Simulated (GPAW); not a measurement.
**Quasiparticle gap of KI (Pm-3m) in GPAW**

Wanted: ground state, empty states, screening and self-energy for KI (Pm-3m).

Calculated with GPAW 26.7.0; LDA and many-body steps on it, plane waves.

Report form: the programs' logs are mostly left out.

## (1) The starting structure

Symmetry: Pm-3m, No. 221, cubic system. The conventional cell has a = 4.291 Å, b = 4.291 Å, c = 4.291 Å, α = 90.00°, β = 90.00°, γ = 90.00°. Nearest to K lie 8 I at 3.72 Å. I has 8 K at 3.72 Å nearest. Farther neighbours and most contacts between anions are not listed.

The cell and positions are those that the Materials Project relaxed with its own functionals (PBE, PBE+U or r2SCAN), kept fixed. This is not the form that KI usually takes at ambient conditions. Spin-orbit coupling is left out unless a step names it.

## (2) Ground state

This step: GPAW 26.7.0; DFT, LDA, plane waves, PAW.

The ground-state density comes first.

run.py

```python
import json
import numpy as np
from gpaw.mpi import world
from ase import Atoms
from gpaw import GPAW, PW, FermiDirac

atoms = Atoms(['K', 'I'],
    cell=[[4.2911966600, 0.0000000000, 0.0000000000],
      [0.0000000000, 4.2911966600, 0.0000000000],
      [0.0000000000, 0.0000000000, 4.2911966600]],
    scaled_positions=[[0.0000000000, 0.0000000000, 0.0000000000],
      [0.5000000000, 0.5000000000, 0.5000000000]],
    pbc=(True, True, True))
calc = GPAW(mode=PW(450),
    xc='LDA',
    kpts={'size': (6, 6, 6), 'gamma': True},
    occupations=FermiDirac(0.001),
    nbands=-7,
    convergence={'density': 1e-6, 'bands': -3},
    maxiter=100,
    txt='gs.txt')
atoms.calc = calc
res = {'energy': atoms.get_potential_energy()}
kpts = calc.get_ibz_k_points()
res['kpts'] = kpts
res['eigenvalues'] = [calc.get_eigenvalues(kpt=k) for k in range(len(kpts))]
res['n_electrons'] = calc.get_number_of_electrons()
calc.write('gs.gpw')

if world.rank == 0:
    with open('result.json', 'w') as f:
        json.dump(res, f, default=lambda x: x.tolist())
```

On the command line:

```console
mpirun -n 4 gpaw python run.py
```

The job ended after 5.9 s (4 MPI ranks of Arm Neoverse V1, shared host; peak memory 0.6 GiB; 23 s of CPU time).

Numbers from this step:

| Item | Value |
| --- | --- |
| total energy | -6.234 eV |
| gap | 2.996 eV |
| k of the valence top | 0.5, 0.5, 0 |
| k of the conduction bottom | 0, 0, 0 |
| least direct gap | 3.365 eV |

The gap is indirect, with the least direct gap 0.37 eV higher.

## (3) Empty states on the mesh, 4×4×4 mesh, 373 bands

The sums over transitions need many empty states on a uniform mesh; this step solves for them.

run.py

```python
import json
import numpy as np
from gpaw.mpi import world
from gpaw import GPAW

calc = GPAW('gs.gpw').fixed_density(kpts={'size': (4, 4, 4), 'gamma': True},
    parallel={'domain': 1, 'band': 1},
    txt='nscf.txt')
calc.diagonalize_full_hamiltonian(nbands=373)
calc.write('full.gpw', mode='all')
res = {}
kpts = calc.get_ibz_k_points()
res['kpts'] = kpts
res['eigenvalues'] = [calc.get_eigenvalues(kpt=k) for k in range(len(kpts))]
res['n_electrons'] = calc.get_number_of_electrons()

if world.rank == 0:
    with open('result.json', 'w') as f:
        json.dump(res, f, default=lambda x: x.tolist())
```

On the command line:

```console
mpirun -n 4 gpaw python run.py
```

It took 21 s on 4 MPI ranks; peak memory 1.6 GiB; 85 s of CPU time.

Numbers from this step:

| Quantity | Value |
| --- | --- |
| gap | 2.996 eV |
| k of the valence top | 0.5, 0.5, 0 |
| k of the conduction bottom | 0, 0, 0 |
| least direct gap | 3.365 eV |
| k points computed | 10 |
| lowest point of the top converged band, above the valence top | 152.7140 eV |

On this mesh the gap is 2.996 eV.

## (4) Screening and self-energy, 4×4×4 mesh, 168 bands, screening to 96 eV

Now the one-shot GW correction: screening in the RPA, then the self-energy of the levels asked for.

This step: G0W0 on LDA, plane waves, PAW.

run.py

```python
import json
import numpy as np
from gpaw.mpi import world
from gpaw.response.g0w0 import G0W0

gw = G0W0('full.gpw',
    filename='gw',
    kpts=[0, 7],
    bands=(6, 10),
    ecut=96,
    nbands=168,
    integrate_gamma='WS',
    ppa=True)
gw.calculate()
res = {mode: {k: v for k, v in r.items() if k != 'sigma_eskwn'}
       for mode, r in gw.all_results.items()}

if world.rank == 0:
    with open('result.json', 'w') as f:
        json.dump(res, f, default=lambda x: x.tolist())
```

On the command line:

```console
mpirun -n 4 gpaw python run.py
```

The job ended after 45 s (4 MPI ranks; peak memory 1.1 GiB; 3 min of CPU time).

Numbers from this step:

- G0W0 gap on the points computed: 4.990 eV
- least direct G0W0 gap on the computed points: 5.422 eV
- Z at the valence top: 0.8138
- Z at the conduction bottom: 0.8488
- starting gap on the mesh: 2.996 eV
- k of the valence top: 0.5, 0.5, 0
- k of the conduction bottom: 0, 0, 0

The gap on the mesh goes from 3.00 eV to 4.99 eV, a correction of +1.99 eV.

Limits: finite bands, cutoff and mesh; no spin-orbit coupling. v1 is the top filled band, c1 the lowest empty one. The levels before and after the correction (eV, zero at the valence-band top of each column):

|  | conduction bottom | valence top |
| --- | --- | --- |
| Kohn-Sham | 3.00 | 0.00 |
| G0W0 | 4.99 | 0.00 |

|  | level | energy (eV) |
| --- | --- | --- |
| Kohn-Sham | Γ v2-v1 | -0.369 |
| Kohn-Sham | Γ c1 | 2.996 |
| Kohn-Sham | Γ c2 | 4.565 |
| Kohn-Sham | (0.5 0.5 0) v2 | -1.743 |
| Kohn-Sham | (0.5 0.5 0) v1 | 0.000 |
| Kohn-Sham | (0.5 0.5 0) c1 | 3.667 |
| Kohn-Sham | (0.5 0.5 0) c2 | 5.494 |
| G0W0 | Γ v2-v1 | -0.432 |
| G0W0 | Γ c1 | 4.990 |
| G0W0 | Γ c2 | 6.712 |
| G0W0 | (0.5 0.5 0) v2 | -2.007 |
| G0W0 | (0.5 0.5 0) v1 | 0.000 |
| G0W0 | (0.5 0.5 0) c1 | 5.613 |
| G0W0 | (0.5 0.5 0) c2 | 7.892 |

## (5) Where the time went

Times are wall times on 4 MPI ranks of Arm Neoverse V1, shared host, good to a factor of about two.

| step | time | share | memory (GiB) |
| --- | --- | --- | --- |
| ground state | 5.9 s | 8 % | 0.6 |
| empty states on the mesh | 21 s | 29 % | 1.6 |
| screening and self-energy | 45 s | 62 % | 1.1 |

## (6) Outcome

| Quantity | Value |
| --- | --- |
| LDA gap | 3.00 eV, indirect |
| G0W0 gap on the mesh | 4.99 eV |
| GW settings | 4×4×4 mesh, 168 bands, screening to 96 eV, Godby-Needs plasmon pole |
| known limits | not at the basis limit; no spin-orbit coupling |

What this shows: G0W0 moves the gap on the mesh from 3.00 eV to 4.99 eV (+1.99 eV), with Z of 0.81 and 0.85 at the edges. Only 2 of the mesh's irreducible points were corrected, so a valley elsewhere could overtake. The dearest step here is «screening and self-energy». Bands and cutoff are finite, so the gap is not at the basis limit. The miss can reach some tenths of an eV and take either sign; the mesh is an error of its own. These stock PAW sets were not made for GW; the filled d or f shell of I lies in the frozen core, which bears on start and correction. In the G0W0 run levels were corrected at 2 k points alone, so a gap called «on the mesh» is the least over those, and an edge elsewhere would be missed. The many-body steps are scalar-relativistic: spin-orbit coupling is not in them.

[Paths, hosts, dates, memory and timing lines, banners, echoed tables and standing remarks are left out of the program output.]

[Logs are printed without paths, hosts, clocks, repeated set-up lines and the standing remarks that a program may print on its own settings, such as how far it seeks lower states.]

[Runs of the session that timed out or met a known fault of the program may be left out.]

[Hosts, paths, dates, database ids (printed as entryN), source tags and the programs' standing remarks are cut or masked in the printed files.]
